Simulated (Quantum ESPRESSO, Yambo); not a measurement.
## BN (R3m): G0W0 in Yambo against the bands

How does the gap of BN (R3m) converge in the bands?

Main program and level: Yambo 5.3.0; LDA and many-body steps on it, plane waves.

Report form: the programs' logs are mostly left out.

## (1) The structure

It takes space group R3m (No. 160, trigonal). The conventional cell has a = 2.502 Å, b = 2.502 Å, c = 10.119 Å, α = 90.00°, β = 90.00°, γ = 120.00°. Nearest to B lie 3 N at 1.44 Å. N has 3 B at 1.44 Å nearest. Farther neighbours and most contacts between anions are not listed.

Structure file:

```
B N
1.0
     1.25112    0.72234    3.37293
    -1.25112    0.72234    3.37293
     0.00000   -1.44467    3.37293
B N
1 1
Direct
  0.99967 0.99967 0.99967
  0.33276 0.33276 0.33276
```

The cell and positions are those that the Materials Project relaxed with its own functionals (PBE, PBE+U or r2SCAN), kept fixed. This is not the form that BN usually takes at ambient conditions.

## (2) 16 bands

This step: Yambo 5.3.0; G0W0 on LDA, plane waves, norm-conserving pseudopotentials.

Now the one-shot GW correction: screening in the RPA, then the self-energy of the levels asked for.

Input file gw1.in:

```
HF_and_locXC
gw0
dyson
ppa
em1d
rim_cut
RandQpts= 1000000
RandGvec= 1 RL
EXXRLvcs= 72 Ry
VXCRLvcs= 288 Ry
Chimod= "HARTREE"
% BndsRnXp
 1 | 16 |
%
NGsBlkXp= 15.5 Ry
% LongDrXp
 1 | 1 | 1 |
%
% GbndRnge
 1 | 16 |
%
DysSolver= "n"
ExtendOut
PPAPntXp= 27.21138 eV
% QPkrange
 6 | 6 | 3 | 6 |
 7 | 7 | 3 | 6 |
 1 | 1 | 3 | 6 |
%
```

Run with:

```sh
OMP_NUM_THREADS=1 mpirun -n 4 yambo -F gw1.in -J gw1 -C gw1 > gw1.log
```

Wall time 9.1 s (4 MPI ranks of Arm Neoverse V1, shared host); peak memory 1.3 GiB; 32 s of CPU time.

Numbers from this step:

```
G0W0 gap on the points computed              : 6.387 eV
starting gap on the mesh                     : 4.679 eV
k of the valence top                         : 0, 0.25, -0.25
k of the conduction bottom                   : 0, -0.5, -0.5
least direct G0W0 gap on the computed points : 7.202 eV
Z at the valence top                         : 0.8059
Z at the conduction bottom                   : 0.8416
```

The gap on the mesh goes from 4.68 eV to 6.39 eV, a correction of +1.71 eV.

## (3) 30 bands

gw2.in, as its differences from gw1.in of step 2:

```diff
@@ -12,3 +12,3 @@
 % BndsRnXp
- 1 | 16 |
+ 1 | 30 |
 %
@@ -19,3 +19,3 @@
 % GbndRnge
- 1 | 16 |
+ 1 | 30 |
 %
```

Run with:

```sh
OMP_NUM_THREADS=1 mpirun -n 4 yambo -F gw2.in -J gw2 -C gw2 > gw2.log
```

Elapsed: 14 s, on 4 MPI ranks; peak memory 1.2 GiB.

This step gave:

```
G0W0 gap on the points computed              : 6.375 eV
starting gap on the mesh                     : 4.679 eV
k of the valence top                         : 0, 0.25, -0.25
k of the conduction bottom                   : 0, -0.5, -0.5
least direct G0W0 gap on the computed points : 7.172 eV
Z at the valence top                         : 0.8057
Z at the conduction bottom                   : 0.8397
```

Against the run before, the gap moves by −0.012 eV.

## (4) 58 bands

gw3.in, as its differences from gw2.in of step 3:

```diff
@@ -12,3 +12,3 @@
 % BndsRnXp
- 1 | 30 |
+ 1 | 58 |
 %
@@ -19,3 +19,3 @@
 % GbndRnge
- 1 | 30 |
+ 1 | 58 |
 %
```

Run with:

```sh
OMP_NUM_THREADS=1 mpirun -n 4 yambo -F gw3.in -J gw3 -C gw3 > gw3.log
```

The job ended after 23 s (4 MPI ranks; peak memory 1.2 GiB; 90 s of CPU time).

Numbers from this step:

```
G0W0 gap on the points computed              : 6.433 eV
starting gap on the mesh                     : 4.679 eV
k of the valence top                         : 0, 0.25, -0.25
k of the conduction bottom                   : 0, -0.5, -0.5
least direct G0W0 gap on the computed points : 7.209 eV
```

Against the run before, the gap moves by +0.058 eV.

## (5) 104 bands

gw4.in, as its differences from gw3.in of step 4:

```diff
@@ -12,3 +12,3 @@
 % BndsRnXp
- 1 | 58 |
+ 1 | 104 |
 %
@@ -19,3 +19,3 @@
 % GbndRnge
- 1 | 58 |
+ 1 | 104 |
 %
```

Run with:

```sh
OMP_NUM_THREADS=1 mpirun -n 4 yambo -F gw4.in -J gw4 -C gw4 > gw4.log
```

Run time: 39 s. Hardware: 4 MPI ranks; peak memory 1.4 GiB.

This step gave:

```
G0W0 gap on the points computed              : 6.483 eV
starting gap on the mesh                     : 4.679 eV
k of the valence top                         : 0, 0.25, -0.25
k of the conduction bottom                   : 0, -0.5, -0.5
least direct G0W0 gap on the computed points : 7.246 eV
```

Against the run before, the gap moves by +0.050 eV.

## (6) 158 bands

gw5.in, as its differences from gw4.in of step 5:

```diff
@@ -12,3 +12,3 @@
 % BndsRnXp
- 1 | 104 |
+ 1 | 158 |
 %
@@ -19,3 +19,3 @@
 % GbndRnge
- 1 | 104 |
+ 1 | 158 |
 %
```

Run with:

```sh
OMP_NUM_THREADS=1 mpirun -n 4 yambo -F gw5.in -J gw5 -C gw5 > gw5.log
```

Elapsed: 57 s, on 4 MPI ranks; peak memory 1.6 GiB.

Numbers from this step:

```yaml
g0w0_gap_on_the_points_computed: 6.507 eV
starting_gap_on_the_mesh: 4.679 eV
k_of_the_valence_top: 0, 0.25, -0.25
k_of_the_conduction_bottom: 0, -0.5, -0.5
least_direct_g0w0_gap_on_the_computed_points: 7.265 eV
```

Against the run before, the gap moves by +0.024 eV.

## (7) 219 bands

gw6.in, as its differences from gw5.in of step 6:

```diff
@@ -12,3 +12,3 @@
 % BndsRnXp
- 1 | 158 |
+ 1 | 219 |
 %
@@ -19,3 +19,3 @@
 % GbndRnge
- 1 | 158 |
+ 1 | 219 |
 %
```

Run with:

```sh
OMP_NUM_THREADS=1 mpirun -n 4 yambo -F gw6.in -J gw6 -C gw6 > gw6.log
```

It took 77 s on 4 MPI ranks; peak memory 1.8 GiB.

This step gave:

```
G0W0 gap on the points computed              : 6.517 eV
starting gap on the mesh                     : 4.679 eV
k of the valence top                         : 0, 0.25, -0.25
k of the conduction bottom                   : 0, -0.5, -0.5
least direct G0W0 gap on the computed points : 7.273 eV
```

Against the run before, the gap moves by +0.010 eV.

## (8) Side by side

Times are wall times on 4 MPI ranks of Arm Neoverse V1, shared host, good to a factor of about two.

| run | mesh | bands | screening cutoff (eV) | DFT gap (eV) | gap on the mesh (eV) | direct (eV) | time |
| --- | --- | --- | --- | --- | --- | --- | --- |
| 16 bands | 4×4×4 | 16 | 210.9 | 4.679 | 6.387 | 7.202 | 9.1 s |
| 30 bands | 4×4×4 | 30 | 210.9 | 4.679 | 6.375 | 7.172 | 14 s |
| 58 bands | 4×4×4 | 58 | 210.9 | 4.679 | 6.433 | 7.209 | 23 s |
| 104 bands | 4×4×4 | 104 | 210.9 | 4.679 | 6.483 | 7.246 | 39 s |
| 158 bands | 4×4×4 | 158 | 210.9 | 4.679 | 6.507 | 7.265 | 57 s |
| 219 bands | 4×4×4 | 219 | 210.9 | 4.679 | 6.517 | 7.273 | 77 s |

## (9) Summary of results

* 16 bands: 6.387 eV
* 30 bands: 6.375 eV
* 58 bands: 6.433 eV
* 104 bands: 6.483 eV
* 158 bands: 6.507 eV
* 219 bands: 6.517 eV
* known limits: not at the basis limit; coarse k mesh

The setting moved: bands. From 16 bands to 219 bands the gap moves by +0.13 eV, for 8.4 times the time. The last step still moves it by +0.010 eV. Bands and screening cutoff are coupled, so a series along one setting does not show full convergence. Bands and cutoff are finite, so the gap is not at the basis limit. The miss can reach some tenths of an eV and take either sign; the mesh is an error of its own. In the G0W0 runs levels were corrected at 3 k points alone, so a gap called «on the mesh» is the least over those, and an edge elsewhere would be missed. A denser mesh or path gives a starting gap of 4.08 eV: the GW mesh misses a band edge, so its gaps are not the fundamental one. The 4×4×4 mesh is coarse for this cell, which bears on the long-range parts of exchange and screening.

[Paths, hosts, dates, memory and timing lines, banners, echoed tables and standing remarks are left out of the program output.]

[Logs are printed without paths, hosts, clocks, repeated set-up lines and the standing remarks that a program may print on its own settings, such as how far it seeks lower states.]

[Runs of the session that timed out or met a known fault of the program may be left out.]

[Hosts, paths, dates, database ids (printed as entryN), source tags and the programs' standing remarks are cut or masked in the printed files.]

[This study's Quantum ESPRESSO runs used version 7.5.]
